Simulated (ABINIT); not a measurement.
# Beyond one shot: PbF2 (Fluorocronite), part 2 of 3

Wanted: G0W0 and self-consistent gaps of PbF2 (Fluorocronite), with the cost of the cycles.

ABINIT 10.8.3; LDA and many-body steps on it, plane waves. Known limits of the many-body steps: not at the basis limit; no spin-orbit coupling; coarse k mesh.

So far. Step 5 (evGW0, cycle 1): Against G0W0 in ABINIT (4×4×4 mesh, 81 bands, screening to 130.6 eV, Godby-Needs plasmon pole), the gap moves by +0.427 eV. This first cycle still uses the starting levels; it takes the full correction, at all points of the mesh, and its linearised value is 6.497 eV. Step 6 (evGW0, cycle 2): Against the cycle before, the gap moves by −0.136 eV.

The database entry behind the starting cell differs from later determinations by our own check (0.1 to 0.3 % short, probably kX units), so it need not match the best structure at ambient conditions.

## (7) evGW0, cycle 3

Level of this step: evGW0 on LDA, plane waves, norm-conserving pseudopotentials (ABINIT).

Input file run.abi:

```
acell 3*1.0 Angstrom
rprim 
  -0.000000000000 2.963660000000 2.963660000000
  2.963660000000 0.000000000000 2.963660000000
  2.963660000000 2.963660000000 -0.000000000000
ntypat 2
znucl 82 9
natom 3
typat 1 2 2
xred 
  0.000000000000 0.000000000000 0.000000000000
  0.250000000000 0.250000000000 0.250000000000
  0.750000000000 0.750000000000 0.750000000000
pp_dirpath "pseudos"
pseudos "Pb.upf, F.upf"
ecut 36
ngkpt 4 4 4
nshiftk 1
shiftk 0 0 0
kptopt 1
chksymbreak 0
istwfk *1
occopt 1
irdwfk 1
optdriver 4
nband 81
gwcalctyp 10
ecutsigx 36
symsigma 1
nkptgw 8
kptgw 
  0.0000000000 0.0000000000 0.0000000000
  0.2500000000 0.0000000000 0.0000000000
  0.5000000000 0.0000000000 0.0000000000
  0.2500000000 0.2500000000 0.0000000000
  0.5000000000 0.2500000000 0.0000000000
  -0.2500000000 0.2500000000 0.0000000000
  0.5000000000 0.5000000000 0.0000000000
  -0.2500000000 0.5000000000 0.2500000000
bdgw 
  12 22
  12 22
  12 22
  12 22
  12 22
  12 22
  12 22
  12 22
ecuteps 4.8
irdscr 1
ppmodel 1
irdqps 1
indata_prefix "in"
outdata_prefix "out"
tmpdata_prefix "tmp"
```

Launch:

```
OMP_NUM_THREADS=1 mpirun -n 4 abinit run.abi > log
```

Output:

```text
.Version 10.8.3 of ABINIT. v10.8.2 released Aug 2026.

 Symmetries : space group Fm -3 m (#225); Bravais cF (face-center cubic)
[... echo of the input left out ...]
== DATASET  1 ==================================================================
-   mpi_nproc: 4, omp_nthreads: 1 (-1 if OMP is not activated)

--- !DatasetInfo
iteration_state: {dtset: 1, }
dimensions: {natom: 3, nkpt: 8, mband: 81, nsppol: 1, nspinor: 1, nspden: 1, mpw: 3695, }
cutoff_energies: {ecut:  36.0, pawecutdg:  -1.0, }
[...]
.  kptgw no:  3; Maximum DeltaE = (  -0.007   0.007) for band index: 11
[...]
.  kptgw no:  7; Maximum DeltaE = (   0.013   0.000) for band index: 10
.  kptgw no:  8; Maximum DeltaE = (  -0.010  -0.005) for band index:  1

== END DATASET(S) ==============================================================
================================================================================

 -outvars: echo values of variables after computation  --------
           etotal      0.0000000000E+00
            nband          81
             nkpt           8
          spgroup         225
 [... the other variables as echoed above ...]

 Calculation completed.
```

Elapsed: 69 s, on 4 MPI ranks of Arm Neoverse V1, shared host; peak memory 1.3 GiB; 4.6 min of CPU time.

This step gave:

```
quasiparticle gap on the mesh                         : 6.792 eV
gap of the density functional on the mesh             : 4.278 eV
k of the valence top                                  : -0.25, 0.5, 0.25
k of the conduction bottom                            : 0.5, 0.5, 0
least direct quasiparticle gap on the computed points : 6.970 eV
```

Against the cycle before, the gap moves by +0.004 eV.

## (8) Screening, 4×4×4 mesh, 81 bands, screening to 130.6 eV

This step: RPA screening on LDA, plane waves, norm-conserving pseudopotentials.

Input file run.abi:

```
acell 3*1.0 Angstrom
rprim 
  -0.000000000000 2.963660000000 2.963660000000
  2.963660000000 0.000000000000 2.963660000000
  2.963660000000 2.963660000000 -0.000000000000
ntypat 2
znucl 82 9
natom 3
typat 1 2 2
xred 
  0.000000000000 0.000000000000 0.000000000000
  0.250000000000 0.250000000000 0.250000000000
  0.750000000000 0.750000000000 0.750000000000
pp_dirpath "pseudos"
pseudos "Pb.upf, F.upf"
ecut 36
ngkpt 4 4 4
nshiftk 1
shiftk 0 0 0
kptopt 1
chksymbreak 0
istwfk *1
occopt 1
irdwfk 1
optdriver 3
nband 81
ecuteps 4.8
inclvkb 2
awtr 1
symchi 1
gwcalctyp 10
mbpt_sciss 2.700 eV
nqptdm 1
qptdm 
  0 0 0
indata_prefix "in"
outdata_prefix "out"
tmpdata_prefix "tmp"
```

Output:

```text
.Version 10.8.3 of ABINIT. v10.8.2 released Aug 2026.

 Symmetries : space group Fm -3 m (#225); Bravais cF (face-center cubic)
[... echo of the input left out ...]
== DATASET  1 ==================================================================
-   mpi_nproc: 4, omp_nthreads: 1 (-1 if OMP is not activated)

--- !DatasetInfo
iteration_state: {dtset: 1, }
dimensions: {natom: 3, nkpt: 8, mband: 81, nsppol: 1, nspinor: 1, nspden: 1, mpw: 3695, }
cutoff_energies: {ecut:  36.0, pawecutdg:  -1.0, }
electrons: {nelect:   3.60000000E+01, charge:   0.00000000E+00, occopt:   1.00000000E+00, tsmear:   1.00000000E-02, }

 SCREENING: Calculation of the susceptibility and dielectric matrices

 Based on a program developped by R.W. Godby, V. Olevano, G. Onida, and L. Reining.
 Incorporated in ABINIT by V. Olevano, G.-M. Rignanese, and M. Torrent.
.Using double precision arithmetic ; gwpc =  8

[... cell and pseudopotentials left out ...]
--------------------------------------------------------------------------------

 ==== K-mesh for the wavefunctions ====
 Number of points in the irreducible wedge :     8
[... list of points left out ...]
 Together with 48 symmetry operations and time-reversal symmetry
 yields    64 points in the full Brillouin Zone.

 ==== Q-mesh for the screening function ====
 Number of points in the irreducible wedge :     8
[... list of points left out ...]
 Together with 48 symmetry operations and time-reversal symmetry
 yields    64 points in the full Brillouin Zone.

 setmesh: FFT mesh size selected  =    30x   30x   30
          total number of points  =        27000

 vcoul_init : cutoff-mode = AUXILIARY_FUNCTION
 q-points for optical limit:   1
     1)      0.000010    0.000020    0.000030

 Dielectric matrix will be calculated only for some
 selected q points provided by the user through the input variables
 nqptdm and qptdm

- screening: taking advantage of time-reversal symmetry
- Maximum band index for partially occupied states nbvw = 18
- Remaining bands to be divided among processors   nbcw = 63
- Number of bands treated by each node ~15

 rdqps: reading QP wavefunctions of the previous step
        looking for file in_QPS
 file not found, 1st iteration initialized with KS eigenelements

 screening : performing a first self-consistency
 update of the energies in W by a scissor operator
 applying a scissor operator of [eV] :   2.700

 Number of electrons calculated from density =   36.0000; Expected =   36.0000
 average of density, n =  0.102469
 r_s =    1.3257
 omega_plasma =   30.8781 [eV]

 calculating chi0 at frequencies [eV] :
  1    0.000000E+00    0.000000E+00
  2    0.000000E+00    3.087813E+01

--------------------------------------------------------------------------------
  q-point number  1        q = ( 0.000000, 0.000000, 0.000000) [r.l.u.]
--------------------------------------------------------------------------------
[... chi0 elements left out ...]
 For q-point:  0.000010 0.000020 0.000030
  dielectric constant =   2.7701
  dielectric constant without local fields =   3.1609

  Average fulfillment of the sum rule on Im[epsilon] for q-point    1 :     56.82  [%]
[... wings left out ...]
== END DATASET(S) ==============================================================
================================================================================

 -outvars: echo values of variables after computation  --------
           etotal      0.0000000000E+00
            nband          81
             nkpt           8
          spgroup         225
 [... the other variables as echoed above ...]

 Calculation completed.
```

Wall time 6.7 s (4 MPI ranks); peak memory 0.86 GiB.

This step gave:

```yaml
eps_infinity_with_local_fields_on_this_mesh_along_the_program_s_q_direction: 2.770
the_same_without_local_fields: 3.161
plasma_frequency: 30.88 eV
plane_waves_in_the_screening_matrix: 169
```

This screening uses the functional's bands under a rigid shift, the mean opening of the cycle before.

## (9) Screening, 4×4×4 mesh, 81 bands, screening to 130.6 eV

This step: RPA screening on LDA from quasiparticle energies, plane waves, norm-conserving pseudopotentials.

Edit run.abi of step 8 so:

```diff
@@ -30,7 +30,13 @@
 symchi 1
+irdqps 1
 gwcalctyp 10
-mbpt_sciss 2.700 eV
-nqptdm 1
+nqptdm 7
 qptdm 
-  0 0 0
+  0.2500000000 0.0000000000 0.0000000000
+  0.5000000000 0.0000000000 0.0000000000
+  0.2500000000 0.2500000000 0.0000000000
+  0.5000000000 0.2500000000 0.0000000000
+  -0.2500000000 0.2500000000 0.0000000000
+  0.5000000000 0.5000000000 0.0000000000
+  -0.2500000000 0.5000000000 0.2500000000
 indata_prefix "in"
```

Input file mrgscr.stdin:

```
2
merged
q0_SCR
out_SCR
1
```

Launch:

```
OMP_NUM_THREADS=1 mpirun -n 4 abinit run.abi > log; mrgscr < mrgscr.stdin
```

Output:

```text
.Version 10.8.3 of ABINIT. v10.8.2 released Aug 2026.

 Symmetries : space group Fm -3 m (#225); Bravais cF (face-center cubic)
[... echo of the input left out ...]
== DATASET  1 ==================================================================
-   mpi_nproc: 4, omp_nthreads: 1 (-1 if OMP is not activated)

--- !DatasetInfo
iteration_state: {dtset: 1, }
dimensions: {natom: 3, nkpt: 8, mband: 81, nsppol: 1, nspinor: 1, nspden: 1, mpw: 3695, }
cutoff_energies: {ecut:  36.0, pawecutdg:  -1.0, }
[...]
q-point number  1        q = ( 0.250000, 0.000000, 0.000000) [r.l.u.]
--------------------------------------------------------------------------------
[... chi0 elements left out ...]
  Average fulfillment of the sum rule on Im[epsilon] for q-point    2 :     73.52  [%]

--------------------------------------------------------------------------------
  q-point number  2        q = ( 0.500000, 0.000000, 0.000000) [r.l.u.]
--------------------------------------------------------------------------------
[... chi0 elements left out ...]
  Average fulfillment of the sum rule on Im[epsilon] for q-point    3 :     65.22  [%]

 [... 5 further q-points ...]
```

Run time: 23 s. Hardware: 4 MPI ranks; peak memory 0.86 GiB; 92 s of CPU time.

This step gave:

- plasma frequency: 30.88 eV
- plane waves in the screening matrix: 169

This screening reads the quasiparticle levels of the cycle before.

## (10) evGW, cycle 1

This step: evGW on LDA, plane waves, norm-conserving pseudopotentials.

Edit run.abi of step 9 so:

```diff
@@ -24,12 +24,10 @@
 irdwfk 1
-optdriver 3
+optdriver 4
 nband 81
-ecuteps 4.8
-inclvkb 2
-awtr 1
-symchi 1
-irdqps 1
 gwcalctyp 10
-nqptdm 7
-qptdm 
+ecutsigx 36
+symsigma 1
+nkptgw 8
+kptgw 
+  0.0000000000 0.0000000000 0.0000000000
   0.2500000000 0.0000000000 0.0000000000
@@ -41,2 +39,15 @@
   -0.2500000000 0.5000000000 0.2500000000
+bdgw 
+  12 22
+  12 22
+  12 22
+  12 22
+  12 22
+  12 22
+  12 22
+  12 22
+ecuteps 4.8
+irdscr 1
+ppmodel 1
+irdqps 1
 indata_prefix "in"
```

Launch:

```
OMP_NUM_THREADS=1 mpirun -n 4 abinit run.abi > log
```

Output:

```text
.Version 10.8.3 of ABINIT. v10.8.2 released Aug 2026.

 Symmetries : space group Fm -3 m (#225); Bravais cF (face-center cubic)
[... echo of the input left out ...]
== DATASET  1 ==================================================================
-   mpi_nproc: 4, omp_nthreads: 1 (-1 if OMP is not activated)

--- !DatasetInfo
iteration_state: {dtset: 1, }
dimensions: {natom: 3, nkpt: 8, mband: 81, nsppol: 1, nspinor: 1, nspden: 1, mpw: 3695, }
cutoff_energies: {ecut:  36.0, pawecutdg:  -1.0, }
[...]
.  kptgw no:  3; Maximum DeltaE = (  -0.411   0.004) for band index:  3
[...]
.  kptgw no:  7; Maximum DeltaE = (  -0.413  -0.000) for band index:  2
.  kptgw no:  8; Maximum DeltaE = (  -0.422   0.004) for band index:  3

== END DATASET(S) ==============================================================
================================================================================

 -outvars: echo values of variables after computation  --------
           etotal      0.0000000000E+00
            nband          81
             nkpt           8
          spgroup         225
 [... the other variables as echoed above ...]

 Calculation completed.
```

Wall time 69 s (4 MPI ranks); peak memory 1.3 GiB; 4.6 min of CPU time.

Numbers from this step:

| Property | Result |
| --- | --- |
| quasiparticle gap on the mesh | 7.337 eV |
| gap of the density functional on the mesh | 4.278 eV |
| k of the valence top | -0.25, 0.5, 0.25 |
| k of the conduction bottom | 0.5, 0.5, 0 |
| least direct quasiparticle gap on the computed points | 7.508 eV |

Against G0W0 in ABINIT (4×4×4 mesh, 81 bands, screening to 130.6 eV, Godby-Needs plasmon pole), the gap moves by +0.840 eV.

## (11) Screening, 4×4×4 mesh, 81 bands, screening to 130.6 eV

This step: RPA screening on LDA, plane waves, norm-conserving pseudopotentials.

Input file run.abi:

```
acell 3*1.0 Angstrom
rprim 
  -0.000000000000 2.963660000000 2.963660000000
  2.963660000000 0.000000000000 2.963660000000
  2.963660000000 2.963660000000 -0.000000000000
ntypat 2
znucl 82 9
natom 3
typat 1 2 2
xred 
  0.000000000000 0.000000000000 0.000000000000
  0.250000000000 0.250000000000 0.250000000000
  0.750000000000 0.750000000000 0.750000000000
pp_dirpath "pseudos"
pseudos "Pb.upf, F.upf"
ecut 36
ngkpt 4 4 4
nshiftk 1
shiftk 0 0 0
kptopt 1
chksymbreak 0
istwfk *1
occopt 1
irdwfk 1
optdriver 3
nband 81
ecuteps 4.8
inclvkb 2
awtr 1
symchi 1
gwcalctyp 10
mbpt_sciss 3.299 eV
nqptdm 1
qptdm 
  0 0 0
indata_prefix "in"
outdata_prefix "out"
tmpdata_prefix "tmp"
```

Output:

```text
.Version 10.8.3 of ABINIT. v10.8.2 released Aug 2026.

 Symmetries : space group Fm -3 m (#225); Bravais cF (face-center cubic)
[... echo of the input left out ...]
== DATASET  1 ==================================================================
-   mpi_nproc: 4, omp_nthreads: 1 (-1 if OMP is not activated)

--- !DatasetInfo
iteration_state: {dtset: 1, }
dimensions: {natom: 3, nkpt: 8, mband: 81, nsppol: 1, nspinor: 1, nspden: 1, mpw: 3695, }
cutoff_energies: {ecut:  36.0, pawecutdg:  -1.0, }
[...]
[... chi0 elements left out ...]
 For q-point:  0.000010 0.000020 0.000030
  dielectric constant =   2.6905
  dielectric constant without local fields =   3.0575

  Average fulfillment of the sum rule on Im[epsilon] for q-point    1 :     57.62  [%]
[... wings left out ...]
== END DATASET(S) ==============================================================
================================================================================

 -outvars: echo values of variables after computation  --------
           etotal      0.0000000000E+00
            nband          81
             nkpt           8
          spgroup         225
 [... the other variables as echoed above ...]

 Calculation completed.
```

Wall time 6.7 s (4 MPI ranks); peak memory 0.86 GiB.

This step gave:

- ε∞ with local fields, on this mesh, along the program's q direction: 2.691
- the same without local fields: 3.058
- plasma frequency: 30.88 eV
- plane waves in the screening matrix: 169

This screening uses the functional's bands under a rigid shift, the mean opening of the cycle before.

## (12) Screening, 4×4×4 mesh, 81 bands, screening to 130.6 eV

This step: RPA screening on LDA from quasiparticle energies, plane waves, norm-conserving pseudopotentials.

Edit run.abi of step 11 so:

```diff
@@ -30,7 +30,13 @@
 symchi 1
+irdqps 1
 gwcalctyp 10
-mbpt_sciss 3.299 eV
-nqptdm 1
+nqptdm 7
 qptdm 
-  0 0 0
+  0.2500000000 0.0000000000 0.0000000000
+  0.5000000000 0.0000000000 0.0000000000
+  0.2500000000 0.2500000000 0.0000000000
+  0.5000000000 0.2500000000 0.0000000000
+  -0.2500000000 0.2500000000 0.0000000000
+  0.5000000000 0.5000000000 0.0000000000
+  -0.2500000000 0.5000000000 0.2500000000
 indata_prefix "in"
```

mrgscr.stdin is that of step 9.

Launch:

```
OMP_NUM_THREADS=1 mpirun -n 4 abinit run.abi > log; mrgscr < mrgscr.stdin
```

Output:

```text
.Version 10.8.3 of ABINIT. v10.8.2 released Aug 2026.

 Symmetries : space group Fm -3 m (#225); Bravais cF (face-center cubic)
[... echo of the input left out ...]
== DATASET  1 ==================================================================
-   mpi_nproc: 4, omp_nthreads: 1 (-1 if OMP is not activated)

--- !DatasetInfo
iteration_state: {dtset: 1, }
dimensions: {natom: 3, nkpt: 8, mband: 81, nsppol: 1, nspinor: 1, nspden: 1, mpw: 3695, }
cutoff_energies: {ecut:  36.0, pawecutdg:  -1.0, }
[...]
q-point number  1        q = ( 0.250000, 0.000000, 0.000000) [r.l.u.]
--------------------------------------------------------------------------------
[... chi0 elements left out ...]
  Average fulfillment of the sum rule on Im[epsilon] for q-point    2 :     74.54  [%]

--------------------------------------------------------------------------------
  q-point number  2        q = ( 0.500000, 0.000000, 0.000000) [r.l.u.]
--------------------------------------------------------------------------------
[... chi0 elements left out ...]
  Average fulfillment of the sum rule on Im[epsilon] for q-point    3 :     65.88  [%]

 [... 5 further q-points ...]
```

Wall time 23 s (4 MPI ranks); peak memory 0.86 GiB.

Numbers from this step:

* plasma frequency: 30.88 eV
* plane waves in the screening matrix: 169

This screening reads the quasiparticle levels of the cycle before.

## (13) evGW, cycle 2

This step: evGW on LDA, plane waves, norm-conserving pseudopotentials.

Edit run.abi of step 12 so:

```diff
@@ -24,12 +24,10 @@
 irdwfk 1
-optdriver 3
+optdriver 4
 nband 81
-ecuteps 4.8
-inclvkb 2
-awtr 1
-symchi 1
-irdqps 1
 gwcalctyp 10
-nqptdm 7
-qptdm 
+ecutsigx 36
+symsigma 1
+nkptgw 8
+kptgw 
+  0.0000000000 0.0000000000 0.0000000000
   0.2500000000 0.0000000000 0.0000000000
@@ -41,2 +39,15 @@
   -0.2500000000 0.5000000000 0.2500000000
+bdgw 
+  12 22
+  12 22
+  12 22
+  12 22
+  12 22
+  12 22
+  12 22
+  12 22
+ecuteps 4.8
+irdscr 1
+ppmodel 1
+irdqps 1
 indata_prefix "in"
```

Launch:

```
OMP_NUM_THREADS=1 mpirun -n 4 abinit run.abi > log
```

Output:

```text
.Version 10.8.3 of ABINIT. v10.8.2 released Aug 2026.

 Symmetries : space group Fm -3 m (#225); Bravais cF (face-center cubic)
[... echo of the input left out ...]
== DATASET  1 ==================================================================
-   mpi_nproc: 4, omp_nthreads: 1 (-1 if OMP is not activated)

--- !DatasetInfo
iteration_state: {dtset: 1, }
dimensions: {natom: 3, nkpt: 8, mband: 81, nsppol: 1, nspinor: 1, nspden: 1, mpw: 3695, }
cutoff_energies: {ecut:  36.0, pawecutdg:  -1.0, }
[...]
.  kptgw no:  3; Maximum DeltaE = (  -0.064  -0.000) for band index:  6
[...]
.  kptgw no:  7; Maximum DeltaE = (  -0.060   0.001) for band index:  2
.  kptgw no:  8; Maximum DeltaE = (  -0.064   0.001) for band index:  2

== END DATASET(S) ==============================================================
================================================================================

 -outvars: echo values of variables after computation  --------
           etotal      0.0000000000E+00
            nband          81
             nkpt           8
          spgroup         225
 [... the other variables as echoed above ...]

 Calculation completed.
```

Elapsed: 70 s, on 4 MPI ranks; peak memory 1.3 GiB.

Numbers from this step:

| Quantity | Value |
| --- | --- |
| quasiparticle gap on the mesh | 7.428 eV |
| gap of the density functional on the mesh | 4.278 eV |
| k of the valence top | -0.25, 0.5, 0.25 |
| k of the conduction bottom | 0.5, 0.5, 0 |
| least direct quasiparticle gap on the computed points | 7.598 eV |

Against the cycle before, the gap moves by +0.091 eV.

## (14) Screening, 4×4×4 mesh, 81 bands, screening to 130.6 eV

This step: RPA screening on LDA, plane waves, norm-conserving pseudopotentials.

Input file run.abi:

```
acell 3*1.0 Angstrom
rprim 
  -0.000000000000 2.963660000000 2.963660000000
  2.963660000000 0.000000000000 2.963660000000
  2.963660000000 2.963660000000 -0.000000000000
ntypat 2
znucl 82 9
natom 3
typat 1 2 2
xred 
  0.000000000000 0.000000000000 0.000000000000
  0.250000000000 0.250000000000 0.250000000000
  0.750000000000 0.750000000000 0.750000000000
pp_dirpath "pseudos"
pseudos "Pb.upf, F.upf"
ecut 36
ngkpt 4 4 4
nshiftk 1
shiftk 0 0 0
kptopt 1
chksymbreak 0
istwfk *1
occopt 1
irdwfk 1
optdriver 3
nband 81
ecuteps 4.8
inclvkb 2
awtr 1
symchi 1
gwcalctyp 10
mbpt_sciss 3.391 eV
nqptdm 1
qptdm 
  0 0 0
indata_prefix "in"
outdata_prefix "out"
tmpdata_prefix "tmp"
```

Output:

```text
.Version 10.8.3 of ABINIT. v10.8.2 released Aug 2026.

 Symmetries : space group Fm -3 m (#225); Bravais cF (face-center cubic)
[... echo of the input left out ...]
== DATASET  1 ==================================================================
-   mpi_nproc: 4, omp_nthreads: 1 (-1 if OMP is not activated)

--- !DatasetInfo
iteration_state: {dtset: 1, }
dimensions: {natom: 3, nkpt: 8, mband: 81, nsppol: 1, nspinor: 1, nspden: 1, mpw: 3695, }
cutoff_energies: {ecut:  36.0, pawecutdg:  -1.0, }
[...]
[... chi0 elements left out ...]
 For q-point:  0.000010 0.000020 0.000030
  dielectric constant =   2.6790
  dielectric constant without local fields =   3.0427

  Average fulfillment of the sum rule on Im[epsilon] for q-point    1 :     57.75  [%]
[... wings left out ...]
== END DATASET(S) ==============================================================
================================================================================

 -outvars: echo values of variables after computation  --------
           etotal      0.0000000000E+00
            nband          81
             nkpt           8
          spgroup         225
 [... the other variables as echoed above ...]

 Calculation completed.
```

The job ended after 6.8 s (4 MPI ranks; peak memory 0.86 GiB).

This step gave:

- ε∞ with local fields, on this mesh, along the program's q direction: 2.679
- the same without local fields: 3.043
- plasma frequency: 30.88 eV
- plane waves in the screening matrix: 169

This screening uses the functional's bands under a rigid shift, the mean opening of the cycle before.

(Part 2 of 3 ends here.)

[Paths, hosts, dates, memory and timing lines, banners, echoed tables and standing remarks are left out of the program output.]

[Logs are printed without paths, hosts, clocks, repeated set-up lines and the standing remarks that a program may print on its own settings, such as how far it seeks lower states.]

[Runs of the session that timed out or met a known fault of the program may be left out.]

[Hosts, paths, dates, database ids (printed as entryN), source tags and the programs' standing remarks are cut or masked in the printed files.]

[G0W0 gaps are taken among the corrected bands and points alone; a level outside them can change the order at an edge.]

[Where the unnamed code stands beside ABINIT at settings called matched, ABINIT's density can come from a denser mesh and the files from another edition; pairs whose starting gaps differed by over 0.03 eV were left out, so agreement reads better than it is.]
